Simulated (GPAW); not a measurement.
## Dielectric function and optical constants of CsPbCl3

Aim: the dielectric function of CsPbCl3, and the optical constants that follow from it.

Program: GPAW 26.7.0. Level of theory: DFT, RPBE, plane-wave PAW (GPAW data sets), scalar-relativistic, RPA, optical limit. Results are calculated unless marked as measured.

Report form: the programs' logs are mostly left out.

### Step 1. Set-up

The structure is cubic, space group Pm-3m (No. 221). Conventional cell: a = 5.605 Å, b = 5.605 Å, c = 5.605 Å, α = 90.00°, β = 90.00°, γ = 90.00°. Nearest to Pb lie 6 Cl at 2.80 Å. Nearest to Cs lie 12 Cl at 3.96 Å. Nearest to Cl lie 2 Pb at 2.80 Å and 4 Cs at 3.96 Å. Farther neighbours and most contacts between anions are not listed.

### Step 2. Ground state

The self-consistent density comes first; it also tells whether there is a gap, which decides the occupations and the need for a Drude term.

This step: DFT, RPBE, plane-wave PAW (GPAW data sets), scalar-relativistic, ground state (GPAW 26.7.0).

Input file gs.py:

```python
from ase import Atoms
from ase.dft.bandgap import bandgap
from gpaw import GPAW, PW, FermiDirac

atoms = Atoms(['Pb', 'Cs', 'Cl', 'Cl', 'Cl'],
              cell=[[5.60500000, 0.00000000, 0.00000000],
                    [0.00000000, 5.60500000, 0.00000000],
                    [0.00000000, 0.00000000, 5.60500000]],
              scaled_positions=[[0.50000000, 0.50000000, 0.50000000],
                                [0.00000000, 0.00000000, 0.00000000],
                                [0.50000000, 0.00000000, 0.50000000],
                                [0.00000000, 0.50000000, 0.50000000],
                                [0.50000000, 0.50000000, 0.00000000]],
              pbc=[True, True, True])
atoms.calc = GPAW(mode=PW(400), xc='RPBE', kpts={'size': (4, 4, 4), 'gamma': True},
                  occupations=FermiDirac(0.05), maxiter=150, txt='gs.txt')
print('energy (eV)', atoms.get_potential_energy())
print('Fermi level (eV)', atoms.calc.get_fermi_level())
print('valence electrons', atoms.calc.get_number_of_electrons())
print('gap (eV)', bandgap(atoms.calc, output=None)[0])
print('direct gap (eV)', bandgap(atoms.calc, direct=True, output=None)[0])
atoms.calc.write('gs.gpw')
```

Run with:

```
$ OMP_NUM_THREADS=1 python gs.py
```

Wall time 13 s (1 thread of Arm Neoverse V2, shared host); peak memory 0.17 GiB.

This step gave:

* energy: -16.36 eV
* Fermi energy: 4.187 eV
* gap on the k-mesh: 1.990 eV
* direct gap on the mesh: 1.990 eV
* electrons: 44

There is a gap, 1.99 eV on this mesh (points off the mesh can give less), so no carriers' term is needed.

### Step 3. Bands for the response

The response needs many more empty bands than the density does.

This step: DFT, RPBE, plane-wave PAW (GPAW data sets), scalar-relativistic, bands at fixed density (GPAW 26.7.0).

Input file nscf.py:

```python
from ase.dft.bandgap import bandgap
from gpaw import GPAW, FermiDirac

calc = GPAW('gs.gpw').fixed_density(kpts={'size': (6, 6, 6), 'gamma': True}, nbands=84, convergence={'bands': 78},
                                    occupations=FermiDirac(0.001), txt='nscf.txt')
print('gap (eV)', bandgap(calc, output=None)[0])
print('direct gap (eV)', bandgap(calc, direct=True, output=None)[0])
print('top band over the Fermi level (eV)', min(calc.get_eigenvalues(kpt=k)[77] for k in range(len(calc.get_ibz_k_points()))) - calc.get_fermi_level())
calc.write('full.gpw', mode='all')
```

Run with:

```
$ OMP_NUM_THREADS=1 python nscf.py
```

Wall time 2.9 min (1 thread); peak memory 0.28 GiB.

### Step 4. Dielectric function, RPA

Transitions between filled and empty bands, summed over the zone, give the optical response, so mesh, band count and broadening shape it.

The induced potential is part of this response.

This step: DFT, RPBE, plane-wave PAW (GPAW data sets), scalar-relativistic, RPA, optical limit (GPAW 26.7.0).

Input file df.py:

```python
from gpaw.response.df import DielectricFunction

df = DielectricFunction('full.gpw', frequencies={'type': 'nonlinear', 'domega0': 0.03, 'omega2': 8},
                        ecut=50,
                        eta=0.1,
                        nbands=78,
                        txt='df.txt')
for direction in ['x']:
    df.get_dielectric_function(xc='RPA', direction=direction, filename=f'df_{direction}.csv')
```

Run with:

```
$ OMP_NUM_THREADS=1 python df.py
```

The job ended after 24 s (1 thread; peak memory 0.74 GiB).

This step gave:

```
electronic dielectric constant ε∞, mean over x, y and z (by symmetry where fewer were run) : 3.744
main peak of Im epsilon, first axis                                                        : 3.712 eV
```

Some rows of df_x.csv (energy; Re and Im without local fields; Re and Im with them):

```text
0.000000, 4.270321, 0.000000, 3.743585, 0.000000
0.555532, 4.320477, 0.018778, 3.788180, 0.016705
1.143969, 4.511768, 0.050770, 3.958612, 0.045309
1.768324, 5.123697, 0.244987, 4.507060, 0.220436
2.431988, 6.213933, 1.345170, 5.466638, 1.164207
3.138794, 4.606621, 4.313130, 4.270344, 3.880446
3.893091, 2.791401, 3.277104, 2.449551, 3.143412
4.699832, 2.757856, 2.416452, 2.178469, 2.364606
5.564682, 2.668926, 2.736424, 2.099754, 2.466490
6.494155, 2.129139, 1.994191, 1.450465, 1.783239
7.495775, 1.869610, 1.825227, 1.087526, 1.376345
8.578281, 1.619990, 2.753307, 1.284821, 1.806046
9.751884, 1.566165, 1.494294, 0.975054, 1.000690
11.028587, 2.054767, 2.854188, 1.627388, 1.292364
12.422601, 1.236492, 2.280349, 1.057099, 1.142826
13.950874, 0.796686, 3.081424, 0.733930, 1.269739
15.633783, -0.830294, 0.991471, 1.103459, 1.575604
17.496047, -0.150380, 0.730465, 0.347006, 1.103087
19.567954, 0.167631, 0.518790, 0.506427, 0.684087
```

The Im ε, E ∥ x has structure finer than the step of the table below, so its rows give means over 1 eV, whole bins alone (the curve runs from 0 to 21.1 eV). Peaks (eV: height): 2.5: 2.47, 3.1: 3.88, 3.7: 4.43, 4.5: 3.41, 5.8: 3.14, 8.1: 2.11, 11.4: 2.01.

Values under the direct gap are tails of Lorentzian lines. The Im ε, E ∥ x by photon energy; means over each step:

photon energy (eV), Im ε, E ∥ x and a bar:
```
        1       0.04 
        2       0.53 #####
        3       1.98 #####################
        4       2.79 ##############################
        5       2.68 #############################
        6       2.31 #########################
        7       1.78 ###################
        8       1.66 ##################
        9       1.64 #################
       10       0.95 ##########
       11       1.40 ###############
       12       1.23 #############
       13       1.23 #############
       14       1.22 #############
       15       1.21 #############
       16       1.37 ##############
       17       1.03 ###########
       18       0.85 #########
       19       0.78 ########
       20       0.61 ######
```

The Re ε, E ∥ x by photon energy:

photon energy (eV), Re ε, E ∥ x and a bar:
```
      0.0       3.74 ###################
      0.5       3.78 ###################
      1.0       3.90 ###################
      1.5       4.18 #####################
      2.0       4.42 ######################
      2.5       5.32 ###########################
      3.0       5.86 ##############################
      3.5       4.30 ######################
      4.0       2.07 ##########
      4.5       2.73 #############
      5.0       2.27 ###########
      5.5       1.98 #########
      6.0       1.01 ####
      6.5       1.45 ######
      7.0       1.21 #####
      7.5       1.10 ####
      8.0       1.96 #########
      8.5       1.26 #####
      9.0       0.85 ###
      9.5       0.80 ###
     10.0       1.15 #####
     10.5       1.50 ######
     11.0       1.62 #######
     11.5       0.85 ###
     12.0       1.00 ####
     12.5       1.08 ####
     13.0       1.23 #####
     13.5       1.06 ####
     14.0       0.74 ##
     14.5       1.07 ####
     15.0       1.05 ####
     15.5       1.11 ####
     16.0       0.30 
     16.5       0.50 #
     17.0       0.69 ##
     17.5       0.35 
     18.0       0.62 ##
     18.5       0.57 #
     19.0       0.48 #
     19.5       0.51 #
     20.0       0.61 ##
     20.5       0.63 ##
     21.0       0.72 ##
```

The loss function −Im 1/ε at q → 0, E ∥ x has structure finer than the step of the table below, so its rows give means over 0.5 eV, whole bins alone (the curve runs from 0 to 21.1 eV). Peaks (eV: height): 7.50: 0.447, 9.42: 0.633, 11.71: 0.589, 14.04: 0.622, 16.44: 0.828, 17.61: 0.990, 19.69: 0.987.

Values under the direct gap are tails of Lorentzian lines. The loss function −Im 1/ε at q → 0, E ∥ x by energy loss; means over each step:

```
energy loss (eV)  loss function −Im 1/ε at q → 0, E ∥ x
             0.5                                0.00105
             1.0                                0.00241
             1.5                                0.00556
             2.0                                 0.0261
             2.5                                 0.0575
             3.0                                 0.0738
             3.5                                  0.106
             4.0                                  0.174
             4.5                                  0.186
             5.0                                  0.205
             5.5                                  0.245
             6.0                                  0.336
             6.5                                  0.335
             7.0                                  0.356
             7.5                                  0.379
             8.0                                  0.273
             8.5                                  0.369
             9.0                                  0.465
             9.5                                  0.577
            10.0                                  0.437
            10.5                                  0.314
            11.0                                  0.297
            11.5                                  0.448
            12.0                                  0.491
            12.5                                  0.450
            13.0                                  0.402
            13.5                                  0.448
            14.0                                  0.558
            14.5                                  0.485
            15.0                                  0.478
            15.5                                  0.442
            16.0                                  0.659
            16.5                                  0.789
            17.0                                  0.668
            17.5                                  0.839
            18.0                                  0.805
            18.5                                  0.800
            19.0                                  0.920
            19.5                                  0.942
            20.0                                  0.847
            20.5                                  0.785
```

The refractive index n and extinction k by photon energy:

```csv
photon energy (eV),n,k
0,1.93,0
1,1.98,0.00912
2,2.11,0.206
3,2.45,0.395
4,1.59,0.673
5,1.71,0.803
6,1.32,0.862
7,1.30,0.690
8,1.53,0.628
9,1.17,0.718
10,1.15,0.417
11,1.36,0.471
12,1.12,0.496
13,1.23,0.529
14,1.03,0.572
15,1.15,0.522
16,0.934,0.756
17,0.997,0.550
18,0.902,0.438
19,0.829,0.457
20,0.847,0.331
21,0.905,0.313
```

The Im ε, E ∥ x has structure finer than the step of the table below, so its rows give means over 0.5 eV, whole bins alone (the curve runs from 0 to 21.1 eV). Peaks (eV: height): without local fields 3.14: 4.31, 3.68: 4.83, 4.33: 3.66, 5.82: 3.44, 8.09: 3.26, 11.18: 3.37, 14.68: 3.76; with local fields 2.55: 2.47, 3.14: 3.88, 3.72: 4.43, 4.52: 3.41, 5.82: 3.14, 8.09: 2.11, 11.40: 2.01.

Values under the direct gap are tails of Lorentzian lines. The Im ε, E ∥ x by photon energy; means over each step:

```
photon energy (eV)  without local fields  with local fields
               0.5                0.0169             0.0151
               1.0                0.0415             0.0370
               1.5                 0.112              0.100
               2.0                 0.588              0.534
               2.5                  1.47               1.32
               3.0                  2.39               2.11
               3.5                  2.86               2.56
               4.0                  2.60               2.45
               4.5                  3.15               2.98
               5.0                  2.82               2.65
               5.5                  2.88               2.61
               6.0                  2.67               2.44
               6.5                  2.02               1.77
               7.0                  2.13               1.83
               7.5                  1.94               1.44
               8.0                  2.77               1.77
               8.5                  2.74               1.87
               9.0                  2.26               1.73
               9.5                  1.54               1.16
              10.0                  1.50              0.931
              10.5                  2.00              0.983
              11.0                  2.87               1.32
              11.5                  2.60               1.69
              12.0                  2.00               1.14
              12.5                  2.29               1.12
              13.0                  2.36               1.23
              13.5                  2.63               1.40
              14.0                  3.16               1.20
              14.5                  3.38               1.12
              15.0                  2.34               1.19
              15.5                  1.17               1.43
              16.0                 0.950               1.44
              16.5                 0.940              0.960
              17.0                 0.907               1.07
              17.5                 0.726              0.995
              18.0                 0.697              0.807
              18.5                 0.555              0.874
              19.0                 0.516              0.781
              19.5                 0.516              0.681
              20.0                 0.543              0.583
              20.5                 0.497              0.578
```

Optical constants at common wavelengths, from n + ik = √ε:

```
wavelength (nm)     n      k  R (%)     1/α
            800  2.06  0.024   11.9  2.6 µm
            633  2.16  0.187   13.7  269 nm
            532  2.25  0.132   14.9  322 nm
            450  2.07  0.209   12.5  171 nm
            365  1.99  0.493   13.3   59 nm
            308  1.59  0.582    9.8   42 nm
            193  1.37  0.639    9.1   24 nm
```

Below the direct gap, k and the depth come from the tails of the Lorentzian lines, not from transitions.

### Step 5. Summary of results

```
electronic dielectric constant ε∞, mean over x, y and z (by symmetry where fewer were run) (RPA) : 3.74
main peak of Im epsilon, first axis                                                              : 3.71 eV
```

What this shows: At this level (RPBE, RPA) CsPbCl3 has ε∞ = 3.74 and n = 1.96 at 1550 nm, and Im ε peaks at 3.7 eV. On the mesh the gap is 1.99 eV and the least direct gap 1.99 eV. Local fields change the static value along x from 4.27 to 3.74 (-12 %). Distinct maxima of Im ε, read by a parabola through the highest points, lie at 3.13 eV (3.9), 3.71 eV (4.4), 4.52 eV (3.4) and 5.83 eV (3.2). Excitons and phonon-assisted transitions are missing; RPBE gaps are as a rule too small, which pulls the onset down and ε∞ up, while the missing spin-orbit coupling works the other way with such heavy atoms. Spin-orbit coupling is left out although heavy atoms are present. The sum runs over mesh points, so small or evenly spaced maxima can still be ripples of the mesh. The curves end at 21 eV, about where the summed bands run out.

[Machine, clock and banner lines and Python warnings are left out of the logs.]

[Logs are printed without paths, hosts, clocks, repeated set-up lines and the standing remarks that a program may print on its own settings, such as how far it seeks lower states.]

[Hosts, paths, dates, database ids (printed as entryN), source tags and the programs' standing remarks are cut or masked in the printed files.]
